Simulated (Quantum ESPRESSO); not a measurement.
# Strain and the band edges of BaTe

Aim: how do the band edges of BaTe move and split under small strains? The cell was relaxed beforehand at this level; its volume lies 9.4 % under that of the starting entry.

Main program and level: Quantum ESPRESSO 7.5; DFT LDA, scalar-relativistic, plane waves, GBRV ultrasoft pseudopotentials.

## 1. Starting point

The structure is cubic, space group Pm-3m (No. 221). Conventional cell: a = 4.124 Å, b = 4.124 Å, c = 4.124 Å, α = 90.00°, β = 90.00°, γ = 90.00°. Ba has 8 Te at 3.57 Å nearest. Nearest to Te lie 8 Ba at 3.57 Å. Farther neighbours and most contacts between anions are not listed.

## 2. Ground state

The self-consistent density of the unstrained cell, on which its band runs build.

Contents of scf.in:

```
 &control
    calculation='scf',
    prefix='x',
    outdir='./tmp',
    pseudo_dir='./pseudo',
    tprnfor=.true.,
    tstress=.true.,
 /
 &system
    ibrav=0,
    nat=2,
    ntyp=2,
    ecutwfc=40.0,
    ecutrho=240.0,
    occupations='fixed',
    nbnd=10,
 /
 &electrons
    conv_thr=1.0d-12,
    mixing_beta=0.7,
    electron_maxstep=100,
 /
ATOMIC_SPECIES
 Ba    137.3270  Ba.upf
 Te    127.6000  Te.upf
CELL_PARAMETERS angstrom
     4.123972874    0.000000000    0.000000000
     0.000000000    4.123972874    0.000000000
     0.000000000    0.000000000    4.123972874
ATOMIC_POSITIONS crystal
 Ba     0.000000000   0.000000000   0.000000000
 Te     0.500000000   0.500000000   0.500000000
K_POINTS automatic
 6 6 6 0 0 0
```

Launch:

```bash
> OMP_NUM_THREADS=1 mpirun -n 4 pw.x -nk 4 -in scf.in > scf.out
```

The log of the run:

```text
Program PWSCF v.7.5

     This program is part of the open-source Quantum ESPRESSO suite
     for quantum simulation of materials; please cite
         "P. Giannozzi et al., J. Phys.:Condens. Matter 21 395502 (2009);
         "P. Giannozzi et al., J. Phys.:Condens. Matter 29 465901 (2017);
         "P. Giannozzi et al., J. Chem. Phys. 152 154105 (2020);
     in publications or presentations arising from this work. More details at

     Message from routine setup:
[...]
Computing stress (Cartesian axis) and pressure

     negative rho (up, down):  8.896E-02 0.000E+00
          total   stress  (Ry/bohr**3)                   (kbar)     P=       -0.19
  -0.00000129   0.00000000   0.00000000           -0.19        0.00        0.00
   0.00000000  -0.00000129   0.00000000            0.00       -0.19        0.00
   0.00000000   0.00000000  -0.00000129            0.00        0.00       -0.19

     Writing all to output data dir ./tmp/x.save/ :
     XML data file, charge density, pseudopotentials, collected wavefunctions

   JOB DONE.
[key lines of the parts left out:]
!    total energy              =     -97.13754553 Ry
convergence has been achieved in  15 iterations
```

Wall time 6.2 s (4 MPI ranks of Intel Xeon Platinum 8488C (Sapphire Rapids), shared host); peak memory 0.11 GiB; 24 s of CPU time.

Numbers from this step:

```yaml
free_energy: -1321.6236 eV
energy_per_atom: -660.8118 eV
volume_per_atom: 35.07 Å³
pressure: -0.019 GPa
gap_on_the_ground_state_mesh: 0.4905 eV
```

At this level the gap is 0.49 eV on the k-mesh of the self-consistent run, which can miss the band edges.

## 3. Curvature at the band edges

Central differences along 13 directions give the curvature at each extremum. Two step lengths are used, which the caption names.

Contents of bands.in:

```
 &control
  verbosity = 'high'
    calculation='bands',
    prefix='x',
    outdir='./tmp',
    pseudo_dir='./pseudo',
 /
 &system
  nbnd = 16
    ibrav=0,
    nat=2,
    ntyp=2,
    ecutwfc=40.0,
    ecutrho=240.0,
    occupations='fixed',
 /
 &electrons
  diago_full_acc = .true.
  diago_thr_init = 1.0d-9
    conv_thr=1.0d-12,
    mixing_beta=0.7,
    electron_maxstep=100,
 /
ATOMIC_SPECIES
 Ba    137.3270  Ba.upf
 Te    127.6000  Te.upf
CELL_PARAMETERS angstrom
     4.123972874    0.000000000    0.000000000
     0.000000000    4.123972874    0.000000000
     0.000000000    0.000000000    4.123972874
ATOMIC_POSITIONS crystal
 Ba     0.000000000   0.000000000   0.000000000
 Te     0.500000000   0.500000000   0.500000000
K_POINTS crystal
 212
   0.000000000  0.000000000  0.000000000 1
   0.005250805  0.000000000  0.000000000 1
   0.000000000  0.005250805  0.000000000 1
   0.000000000  0.000000000  0.005250805 1
   0.003712880  0.003712880  0.000000000 1
   0.003712880 -0.003712880  0.000000000 1
   0.003712880  0.000000000  0.003712880 1
   0.003712880  0.000000000 -0.003712880 1
      [... 204 more points cut here ...]
```

Launch:

```bash
> OMP_NUM_THREADS=1 mpirun -n 4 pw.x -nk 4 -in bands.in > bands.out
```

The log of the run:

```text
[banner, memory and clock lines left out]
Program PWSCF v.7.5

     Atomic positions and unit cell read from directory:
     ./tmp/x.save/

     Message from routine setup:
     using ibrav=0 with symmetry is DISCOURAGED, use correct ibrav instead

     G-vector sticks info

     bravais-lattice index     =            0
     lattice parameter (alat)  =       7.7932  a.u.
     unit-cell volume          =     473.3082 (a.u.)^3
     number of atoms/cell      =            2
     number of atomic types    =            2
     number of electrons       =        16.00
[...]
k = 0.0053 0.0000 0.0000 (  2007 PWs)   bands (ev):

   -19.7948  -4.7584  -4.7581  -4.7581  -2.6436   7.7435   7.7462   7.7462
[...]
k = 0.0000 0.0053 0.0000 (  2007 PWs)   bands (ev):

[...]
k = 0.0000 0.0000 0.0053 (  2007 PWs)   bands (ev):

[...]
[... levels at further points cut ...]
          k = 0.0114-0.0114-0.0114 (  2007 PWs)   bands (ev):

   -19.7946  -4.7608  -4.7587  -4.7587  -2.6392   7.7279   7.7330   7.7330
     8.5903   8.5903  10.8669  12.9009  12.9009  12.9163  15.1061  15.1061

     XML data file, pseudopotentials, collected wavefunctions
```

Wall time 16 s (4 MPI ranks); peak memory 0.09 GiB.

Numbers from this step:

| Item | Value |
| --- | --- |
| gap | 0.4905 eV |
| least direct gap at the extrema | 0.8074 eV |

Principal masses from central differences at 0.008 and 0.03 1/Å; none where several bands meet, where no mass tensor could be fitted or where the gap at the point is too small for a parabola; 0.04 and 0.08 1/Å away from Γ, extrapolated to zero step, since the plane-wave count jumps with k. Band extrema:

| band | point | k1 | k2 | k3 | valleys in the zone | degeneracy | E - E_VBM (eV) | direct gap there (eV) | m1 (m_e) | m2 (m_e) | m3 (m_e) | DOS mass of one valley (m_e) | conductivity mass (m_e) | non-parabolicity (1/eV) |
| --- | --- | --- | --- | --- | --- | --- | --- | --- | --- | --- | --- | --- | --- | --- |
| conduction | Γ | 0 | 0 | 0 | 1 | 2 | 0.4905 | 0.8271 | - | - | - | - | - | - |
| conduction | M | 0 | -0.5 | -0.5 | 3 | 1 | 0.8074 | 0.8074 | 0.338 | 0.338 | 0.348 | 0.341 | 0.341 | - |
| valence | M | 0 | -0.5 | -0.5 | 3 | 1 | 0 | 0.8074 | 0.116 | 0.586 | 0.586 | 0.342 | 0.25 | 0.57 |
| valence | Γ | 0 | 0 | 0 | 1 | 3 | -0.3366 | 0.8271 | - | - | - | - | - | - |

The refined gap is 0.490 eV, within a few meV of the value on the ground-state mesh. Spin–orbit coupling is left out, and with these heavy atoms it can move the edges and change the masses.

## 4. Ground state of the strained cell: uniform, +1 %

Uniform scaling of the cell gives the volume potentials and the stiffness against it.

The cell differs from the one that the last finished run ended in (a 4.124 → 4.165 Å, b 4.124 → 4.165 Å, c 4.124 → 4.165 Å).

Changes to scf.in since step 2:

```diff
@@ -18,3 +18,3 @@
  &electrons
-    conv_thr=1.0d-12,
+    conv_thr=1.0d-10,
     mixing_beta=0.7,
@@ -26,5 +26,5 @@
 CELL_PARAMETERS angstrom
-     4.123972874    0.000000000    0.000000000
-     0.000000000    4.123972874    0.000000000
-     0.000000000    0.000000000    4.123972874
+     4.165212603    0.000000000    0.000000000
+     0.000000000    4.165212603    0.000000000
+     0.000000000    0.000000000    4.165212603
 ATOMIC_POSITIONS crystal
```

Launch:

```bash
> OMP_NUM_THREADS=1 mpirun -n 4 pw.x -nk 4 -in scf.in > scf.out
```

The log of the run:

```text
[banner, memory and clock lines left out]
Program PWSCF v.7.5

     Message from routine setup:
     using ibrav=0 with symmetry is DISCOURAGED, use correct ibrav instead

     G-vector sticks info

     bravais-lattice index     =            0
     lattice parameter (alat)  =       7.8711  a.u.
     unit-cell volume          =     487.6499 (a.u.)^3
     number of atoms/cell      =            2
     number of atomic types    =            2
     number of electrons       =        16.00
[...]
Total force =     0.000000     Total SCF correction =     0.000000

     Computing stress (Cartesian axis) and pressure

     negative rho (up, down):  8.911E-02 0.000E+00
          total   stress  (Ry/bohr**3)                   (kbar)     P=      -11.42
  -0.00007762   0.00000000   0.00000000          -11.42        0.00        0.00
   0.00000000  -0.00007762   0.00000000            0.00      -11.42        0.00
   0.00000000   0.00000000  -0.00007762            0.00        0.00      -11.42

     XML data file, charge density, pseudopotentials, collected wavefunctions
[key lines of the parts left out:]
!    total energy              =     -97.13702821 Ry
convergence has been achieved in  12 iterations
```

The job ended after 5.5 s (4 MPI ranks; peak memory 0.22 GiB).

The run ends at a pressure of -1.14 GPa.

## 5. Strained cell: uniform, +1 %

The levels at the band extrema in this cell.

Contents of bands.in:

```
 &control
  verbosity = 'high'
    calculation='bands',
    prefix='x',
    outdir='./tmp',
    pseudo_dir='./pseudo',
 /
 &system
  nbnd = 15
    ibrav=0,
    nat=2,
    ntyp=2,
    ecutwfc=40.0,
    ecutrho=240.0,
    occupations='fixed',
 /
 &electrons
  diago_full_acc = .true.
  diago_thr_init = 1.0d-9
    conv_thr=1.0d-10,
    mixing_beta=0.7,
    electron_maxstep=100,
 /
ATOMIC_SPECIES
 Ba    137.3270  Ba.upf
 Te    127.6000  Te.upf
CELL_PARAMETERS angstrom
     4.165212603    0.000000000    0.000000000
     0.000000000    4.165212603    0.000000000
     0.000000000    0.000000000    4.165212603
ATOMIC_POSITIONS crystal
 Ba     0.000000000   0.000000000   0.000000000
 Te     0.500000000   0.500000000   0.500000000
K_POINTS crystal
 7
   0.000000000  0.000000000  0.000000000 1
   0.000000000  0.500000000  0.500000000 1
   0.500000000  0.000000000  0.500000000 1
   0.500000000  0.500000000  0.000000000 1
   0.000000000  0.500000000  0.500000000 1
   0.500000000  0.000000000  0.500000000 1
   0.500000000  0.500000000  0.000000000 1
```

Launch:

```bash
> OMP_NUM_THREADS=1 mpirun -n 4 pw.x -nk 4 -in bands.in > bands.out
```

The log of the run:

```text
[banner, memory and clock lines left out]
Program PWSCF v.7.5

     Atomic positions and unit cell read from directory:
     ./tmp/x.save/

     Message from routine setup:
     using ibrav=0 with symmetry is DISCOURAGED, use correct ibrav instead

     G-vector sticks info

     bravais-lattice index     =            0
     lattice parameter (alat)  =       7.8711  a.u.
     unit-cell volume          =     487.6499 (a.u.)^3
     number of atoms/cell      =            2
     number of atomic types    =            2
     number of electrons       =        16.00
[...]
-20.1208  -5.6140  -5.6140  -5.0414  -2.2839   5.6460   5.6460   7.7300
     8.5648  10.3099  10.6505  10.6505  14.2258  14.2258  14.3427

          k = 0.5000 0.5000 0.0000 (  2096 PWs)   bands (ev):

   -20.1208  -5.6140  -5.6140  -5.0414  -2.2839   5.6460   5.6460   7.7300
     8.5648  10.3099  10.6505  10.6505  14.2258  14.2258  14.3427

     [... levels at further points cut ...]
          k = 0.5000 0.5000 0.0000 (  2096 PWs)   bands (ev):

   -20.1208  -5.6140  -5.6140  -5.0414  -2.2839   5.6460   5.6460   7.7300
     8.5648  10.3099  10.6505  10.6505  14.2258  14.2258  14.3427

     XML data file, pseudopotentials, collected wavefunctions
```

Elapsed: 2.2 s, on 4 MPI ranks; peak memory 0.22 GiB; 8 s of CPU time.

From the highest filled level of the list; bands 1 to 8 are filled. Levels at the listed points:

| k1 | k2 | k3 | band 6 (eV) | band 7 (eV) | band 8 (eV) | band 9 (eV) | band 10 (eV) | band 11 (eV) |
| --- | --- | --- | --- | --- | --- | --- | --- | --- |
| 0 | 0 | 0 | -0.3426 | -0.3426 | -0.3426 | 0.5679 | 0.5679 | 2.573 |
| 0 | 0.5 | 0.5 | -2.084 | -2.084 | 0 | 0.8348 | 2.58 | 2.921 |
| 0.5 | 0 | 0.5 | -2.084 | -2.084 | 0 | 0.8348 | 2.58 | 2.921 |
| 0.5 | 0.5 | 0 | -2.084 | -2.084 | 0 | 0.8348 | 2.58 | 2.921 |
| 0 | 0.5 | 0.5 | -2.084 | -2.084 | 0 | 0.8348 | 2.58 | 2.921 |
| 0.5 | 0 | 0.5 | -2.084 | -2.084 | 0 | 0.8348 | 2.58 | 2.921 |
| 0.5 | 0.5 | 0 | -2.084 | -2.084 | 0 | 0.8348 | 2.58 | 2.921 |

## 6. Ground state of the strained cell: uniform, -1 %

The same strain reversed: the difference of the two runs gives the linear term.

The cell differs from the one that the last finished run ended in (a 4.165 → 4.083 Å, b 4.165 → 4.083 Å, c 4.165 → 4.083 Å).

Changes to scf.in since step 4:

```diff
@@ -26,5 +26,5 @@
 CELL_PARAMETERS angstrom
-     4.165212603    0.000000000    0.000000000
-     0.000000000    4.165212603    0.000000000
-     0.000000000    0.000000000    4.165212603
+     4.082733145    0.000000000    0.000000000
+     0.000000000    4.082733145    0.000000000
+     0.000000000    0.000000000    4.082733145
 ATOMIC_POSITIONS crystal
```

Launch:

```bash
> OMP_NUM_THREADS=1 mpirun -n 4 pw.x -nk 4 -in scf.in > scf.out
```

The log of the run:

```text
[banner, memory and clock lines left out]
Program PWSCF v.7.5

     Message from routine setup:
     using ibrav=0 with symmetry is DISCOURAGED, use correct ibrav instead

     G-vector sticks info

     bravais-lattice index     =            0
     lattice parameter (alat)  =       7.7152  a.u.
     unit-cell volume          =     459.2504 (a.u.)^3
     number of atoms/cell      =            2
     number of atomic types    =            2
     number of electrons       =        16.00
[...]
Total force =     0.000000     Total SCF correction =     0.000000

     Computing stress (Cartesian axis) and pressure

     negative rho (up, down):  8.888E-02 0.000E+00
          total   stress  (Ry/bohr**3)                   (kbar)     P=       12.76
   0.00008673   0.00000000   0.00000000           12.76        0.00        0.00
   0.00000000   0.00008673   0.00000000            0.00       12.76        0.00
   0.00000000   0.00000000   0.00008673            0.00        0.00       12.76

     XML data file, charge density, pseudopotentials, collected wavefunctions
[key lines of the parts left out:]
!    total energy              =     -97.13692061 Ry
convergence has been achieved in  11 iterations
```

Elapsed: 5.1 s, on 4 MPI ranks; peak memory 0.22 GiB.

The run ends at a pressure of 1.28 GPa.

## 7. Strained cell: uniform, -1 %

Changes to bands.in since step 5:

```diff
@@ -27,5 +27,5 @@
 CELL_PARAMETERS angstrom
-     4.165212603    0.000000000    0.000000000
-     0.000000000    4.165212603    0.000000000
-     0.000000000    0.000000000    4.165212603
+     4.082733145    0.000000000    0.000000000
+     0.000000000    4.082733145    0.000000000
+     0.000000000    0.000000000    4.082733145
 ATOMIC_POSITIONS crystal
```

Launch:

```bash
> OMP_NUM_THREADS=1 mpirun -n 4 pw.x -nk 4 -in bands.in > bands.out
```

The log of the run:

```text
[banner, memory and clock lines left out]
Program PWSCF v.7.5

     Atomic positions and unit cell read from directory:
     ./tmp/x.save/

     Message from routine setup:
     using ibrav=0 with symmetry is DISCOURAGED, use correct ibrav instead

     G-vector sticks info

     bravais-lattice index     =            0
     lattice parameter (alat)  =       7.7152  a.u.
     unit-cell volume          =     459.2504 (a.u.)^3
     number of atoms/cell      =            2
     number of atomic types    =            2
     number of electrons       =        16.00
[...]
-19.2956  -4.8988  -4.8988  -4.1989  -1.7087   6.2931   6.2931   8.4506
     9.2284  11.1210  11.3634  11.3634  15.0369  15.0369  15.3866

          k = 0.5000 0.5000 0.0000 (  1956 PWs)   bands (ev):

   -19.2956  -4.8988  -4.8988  -4.1989  -1.7087   6.2931   6.2931   8.4506
     9.2284  11.1210  11.3634  11.3634  15.0369  15.0369  15.3866

     [... levels at further points cut ...]
          k = 0.5000 0.5000 0.0000 (  1956 PWs)   bands (ev):

   -19.2956  -4.8988  -4.8988  -4.1989  -1.7087   6.2931   6.2931   8.4506
     9.2284  11.1210  11.3634  11.3634  15.0369  15.0369  15.3866

     XML data file, pseudopotentials, collected wavefunctions
```

Wall time 2.2 s (4 MPI ranks); peak memory 0.22 GiB; 7.9 s of CPU time.

From the highest filled level of the list; bands 1 to 8 are filled. Levels at the listed points:

| k1 | k2 | k3 | band 6 (eV) | band 7 (eV) | band 8 (eV) | band 9 (eV) | band 10 (eV) | band 11 (eV) |
| --- | --- | --- | --- | --- | --- | --- | --- | --- |
| 0 | 0 | 0 | -0.3285 | -0.3285 | -0.3285 | 0.4076 | 0.4076 | 2.967 |
| 0 | 0.5 | 0.5 | -2.158 | -2.158 | 0 | 0.7778 | 2.67 | 2.913 |
| 0.5 | 0 | 0.5 | -2.158 | -2.158 | 0 | 0.7778 | 2.67 | 2.913 |
| 0.5 | 0.5 | 0 | -2.158 | -2.158 | 0 | 0.7778 | 2.67 | 2.913 |
| 0 | 0.5 | 0.5 | -2.158 | -2.158 | 0 | 0.7778 | 2.67 | 2.913 |
| 0.5 | 0 | 0.5 | -2.158 | -2.158 | 0 | 0.7778 | 2.67 | 2.913 |
| 0.5 | 0.5 | 0 | -2.158 | -2.158 | 0 | 0.7778 | 2.67 | 2.913 |

## 8. Ground state of the strained cell: along z, +1 %

A stretch along z lowers the symmetry: it can split degenerate edges and shift valleys on the z axis against those on x and y.

The cell differs from the one that the last finished run ended in (a 4.083 → 4.124 Å, b 4.083 → 4.124 Å, c 4.083 → 4.165 Å).

Changes to scf.in since step 6:

```diff
@@ -26,5 +26,5 @@
 CELL_PARAMETERS angstrom
-     4.082733145    0.000000000    0.000000000
-     0.000000000    4.082733145    0.000000000
-     0.000000000    0.000000000    4.082733145
+     4.123972874    0.000000000    0.000000000
+     0.000000000    4.123972874    0.000000000
+     0.000000000    0.000000000    4.165212603
 ATOMIC_POSITIONS crystal
```

Launch:

```bash
> OMP_NUM_THREADS=1 mpirun -n 4 pw.x -nk 4 -in scf.in > scf.out
```

The log of the run:

```text
[banner, memory and clock lines left out]
Program PWSCF v.7.5

     Message from routine setup:
     using ibrav=0 with symmetry is DISCOURAGED, use correct ibrav instead

     G-vector sticks info

     bravais-lattice index     =            0
     lattice parameter (alat)  =       7.7932  a.u.
     unit-cell volume          =     478.0413 (a.u.)^3
     number of atoms/cell      =            2
     number of atomic types    =            2
     number of electrons       =        16.00
[...]
Total force =     0.000000     Total SCF correction =     0.000000

     Computing stress (Cartesian axis) and pressure

     negative rho (up, down):  8.901E-02 0.000E+00
          total   stress  (Ry/bohr**3)                   (kbar)     P=       -4.10
  -0.00001043   0.00000000   0.00000000           -1.53        0.00        0.00
   0.00000000  -0.00001043   0.00000000            0.00       -1.53        0.00
   0.00000000   0.00000000  -0.00006283            0.00        0.00       -9.24

     XML data file, charge density, pseudopotentials, collected wavefunctions
[key lines of the parts left out:]
!    total energy              =     -97.13741642 Ry
convergence has been achieved in  12 iterations
```

Elapsed: 6.7 s, on 4 MPI ranks; peak memory 0.22 GiB.

The run ends at a pressure of -0.41 GPa.

(Continued in part 2 of 2.)

[Launcher and loader lines and one remark on files are left out of these logs.]

[Logs are printed without paths, hosts, clocks, repeated set-up lines and the standing remarks that a program may print on its own settings, such as how far it seeks lower states.]

[Hosts, paths, dates, database ids (printed as entryN), source tags and the programs' standing remarks are cut or masked in the printed files.]
